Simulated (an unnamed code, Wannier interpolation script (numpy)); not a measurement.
# Strain and the Hall conductivities of CdTe, part 2 of 2

Aim: follow the Hall conductivities of CdTe as the cell is strained.

unnamed code; LDA, plane waves, spinors with spin–orbit coupling; Wannier interpolation.

So far. Step 6 (Overlaps and projections): The run wrote the overlaps, projections and energies for the next step. Step 8 (The state with spin–orbit coupling, the unnamed code): The run, held to time reversal, converged; its Fermi energy lies at 8.60 eV on this program's zero.

The database entry behind the starting cell differs from later determinations by our own check (an axis about 1.1 % short against later determinations), so it need not match the best structure at ambient conditions.

## (9) Overlaps and projections

Level of this step: LDA plane-wave DFT on spinors with spin-orbit coupling, PAW potentials; Wannier functions (unnamed code).

The Wannier step is made anew for this run.

Trial orbitals: Cd 5s, Cd 4d, Te 5s and Te 5p (20 spinor functions). The windows are counted from 8.58 eV, midway between the highest filled and the lowest empty state of the run before: outer to 10.0 eV above it, frozen to -0.1 eV.

File input.yaml:

```yaml
crystal:
  lattice:
    - [0.0, 3.17262405, 3.17262405]
    - [3.17262405, 0.0, 3.17262405]
    - [3.17262405, 3.17262405, 0.0]
  atoms:
    - { symbol: Cd, position: [0.0, 0.0, 0.0] }
    - { symbol: Te, position: [0.25, 0.25, 0.25] }
kpoints:
  mp_grid: { grid: [6, 6, 6] }
scf:
  occupations: { method: fermi_dirac, width: 0.05 }
  n_extra_bands: 4
  max_iter: 120
hamiltonian:
  xc: lda
magnetization:
  noncollinear: true
  spin_orbit: true
checkpoint:
  read: ck
output:
  wannier:
    kmesh: [4, 4, 4]
    projections:
      - { species: Cd, l: s, shell: 5 }
      - { species: Cd, l: d, shell: 4 }
      - { species: Te, l: s, shell: 5 }
      - { species: Te, l: p, shell: 5 }
    seedname: w
    disentanglement: { window: [-3.71, 18.58], frozen_window: [-3.71, 8.44] }
```

Command:

```bash
dft run input.yaml --threads 4 --pin off --max-ram 9216MiB --backend cpu --events-out ev --progress --plain --runs-dir out
```

Numbers of over 12 decimals in the logs are rounded to 6 here.

The program printed:

```text
[...]
Crystal: 2 atoms, lattice volume = 63.868 Å³
Basis set: ecut = 420 eV, 1243 PW (Γ)
Bands: 40, of which v1, the nominal top of the filled ones, is band 36 counted from 1 (35 counted from 0)
Symmetry: 24 space group operations + 24 with time reversal
[...]
k-points: 16 of 216 (time reversal used)
Projection manifold: j_resolved (fully-relativistic pseudo-atomic orbitals)
[...]
--- Band table (eV; the first three rows and the last of 16) ---
  k-point 0: bands = [... 32 lower, 8.3681, 8.3681, 8.3681, 8.3681, 8.7887, 8.7887, 12.3091, 12.3091]
  k-point 1: bands = [... 32 lower, 7.5422, 7.5422, 8.0833, 8.1036, 9.9103, 9.9103, 12.6895, 12.6895]
  k-point 2: bands = [... 32 lower, 7.0896, 7.0896, 7.6390, 7.6572, 9.9039, 9.9039, 13.1246, 13.1246]
  k-point 15: bands = [... 32 lower, 5.2913, 5.6352, 5.7343, 5.7738, 11.5635, 11.6993, 11.7373, 11.9016]
[key lines of the parts left out:]
SCF converged after 3 iterations
Magnetization: |M| = 0.0000 μB,  M = (+0.0000, +0.0000, +0.0000) μB
Free energy (F): -14951.001074 eV
Fermi energy:    8.596404 eV
```

Run time: 7 s. Hardware: 4 threads of AMD EPYC 7R13 (Zen 3), shared host; peak memory 0.61 GiB.

The run wrote the overlaps, projections and energies for the next step.

## (10) Interpolation on dense meshes

The script again builds its own model from the overlaps and sums it.

File berry.in:

```
seed = w
model = projections
fermi_energy = 8.57842
temperature = 100
threads = 4
meshes = 28 28 28  56 56 56  84 84 84
reduce_mesh = true
outer_window = -3.71 18.02
frozen_window = -3.71 8.69
subspace_iterations = 15
spread_steps = 150
start = atomic
broadening = 0.2
plane = -0.5 -0.0 -0.5  1 0 0  0 0 1
plane_points = 61
bands_file = bands.tsv
path = 0 0 0  -0.5 -0.5 0  -0.375 -0.375 0.25  -0.375 -0 0.375  0 0 0  -0 -0 0.5
check_window = 0.51
```

Command:

```bash
python berry.py berry.in
```

The program printed:

```text
Wannier interpolation of Berry-phase quantities

 bands 56, functions 20, k-points 64 (4 4 4), neighbours 8
 states in the outer window: 27 to 34; frozen: 18 to 18
 subspace: Omega_I = 22.8772 A^2 after 15 iterations; least singular value of the projections 4.83e-01; spread descent 13 steps; share on the trial orbitals 0.9905
 total spread 29.5409 A^2
   n      centre (A)                     spread (A^2)
   1    0.0000    0.0000    0.0000     2.5754
   2    0.0000    0.0000    0.0000     2.5754
   3    0.0000    0.0000    0.0000     0.5797
   4    0.0000    0.0000    0.0000     0.5797
   5    0.0000    0.0000    0.0000     0.6016
   6    0.0000    0.0000    0.0000     0.6016
[...]
sums are averaged over 48 operations of the point group (24 with time reversal)

 bands on the path within 0.51 eV of the Fermi level: miss against the run's own, r.m.s. 111.9 meV, largest 350 meV (79 levels)
 model ready after 2 s

 anomalous Hall conductivity at the Fermi level (S/cm)
   mesh            T = 0: yz          zx          xy    |  T: yz          zx          xy       seconds   points summed
   28   28   28          0.0         0.0         0.0  |         0.0         0.0         0.0       5.8     21952
   56   56   56          0.0         0.0         0.0  |         0.0         0.0         0.0       1.9      6656
   84   84   84          0.0         0.0         0.0  |         0.0         0.0         0.0       4.9     18304
 mesh 28 28 28: spin Hall z:xy x:yz y:zx     -13.7     -13.7     -13.7; orbital     -69.4     -69.4     -69.4; Nernst   0.000   0.000   0.000
 mesh 56 56 56: spin Hall z:xy x:yz y:zx     -13.7     -13.7     -13.7; orbital     -69.4     -69.4     -69.4; Nernst   0.000   0.000   0.000
 mesh 84 84 84: spin Hall z:xy x:yz y:zx     -13.7     -13.7     -13.7; orbital     -69.4     -69.4     -69.4; Nernst   0.000   0.000   0.000
 largest part removed by the averaging on the shifted mesh 28 28 28 (noise of model and mesh): ahc 0, shc 0, ohc 0

 at the Fermi level, T = 100 K: states below 18.000, density of states 0.000 /eV a cell
[...]
plasma energies xx yy zz (eV):    0.000    0.000    0.000
[...]
spin Hall conductivity ((hbar/e) S/cm); rows current, columns field
   x         0.0        0.0        0.0
             0.0        0.0      -13.7
             0.0       13.7        0.0
   y         0.0        0.0       13.7
             0.0        0.0        0.0
           -13.7        0.0        0.0
   z         0.0      -13.7        0.0
            13.7        0.0        0.0
             0.0        0.0        0.0
 orbital (atom-centred) Hall conductivity ((hbar/e) S/cm); rows current, columns field
   x         0.0        0.0        0.0
             0.0        0.0      -69.4
             0.0       69.4        0.0
   y         0.0        0.0       69.4
             0.0        0.0        0.0
           -69.4        0.0        0.0
   z         0.0      -69.4        0.0
            69.4        0.0        0.0
             0.0        0.0        0.0
[...]
curvature map on 61 x 61 points: largest |Omega| x y z (A^2)        3.3        0.0        3.3

 done after 15 s
```

Wall time 16 s (4 threads); peak memory 0.18 GiB.

The model misses the run's bands near the Fermi energy by more than 50 meV r.m.s. or 400 meV, so its sums are not taken as properties.

Numbers from this step:

| Quantity | Value |
| --- | --- |
| least singular value of the projections | 0.4829 |
| miss along the path near the Fermi energy, r.m.s. | 0.1119 eV |
| miss along the path near the Fermi energy, largest | 0.3503 eV |

## (11) What came out

```yaml
comparison: none obtained
```

What this shows: Fewer than two runs gave values that stand (unstrained: the model missed its limits, axial strain -0.040: the model missed its limits and volume strain -0.030: the model missed its limits), so the series gives no comparison.

[Logs and program files are shortened in this print: banners, set-up blocks, solver, clock and traceback lines can be left out without a mark of their own.]

[Logs are printed without paths, hosts, clocks, repeated set-up lines and the standing remarks that a program may print on its own settings, such as how far it seeks lower states.]

[Hosts, paths, dates, database ids (printed as entryN), source tags and the programs' standing remarks are cut or masked in the printed files.]

[Where a cell is said to come from a database of computed structures, the database is the Materials Project.]

[Lattice constants of own cells that a recipe calls measured were typed without a cited source.]
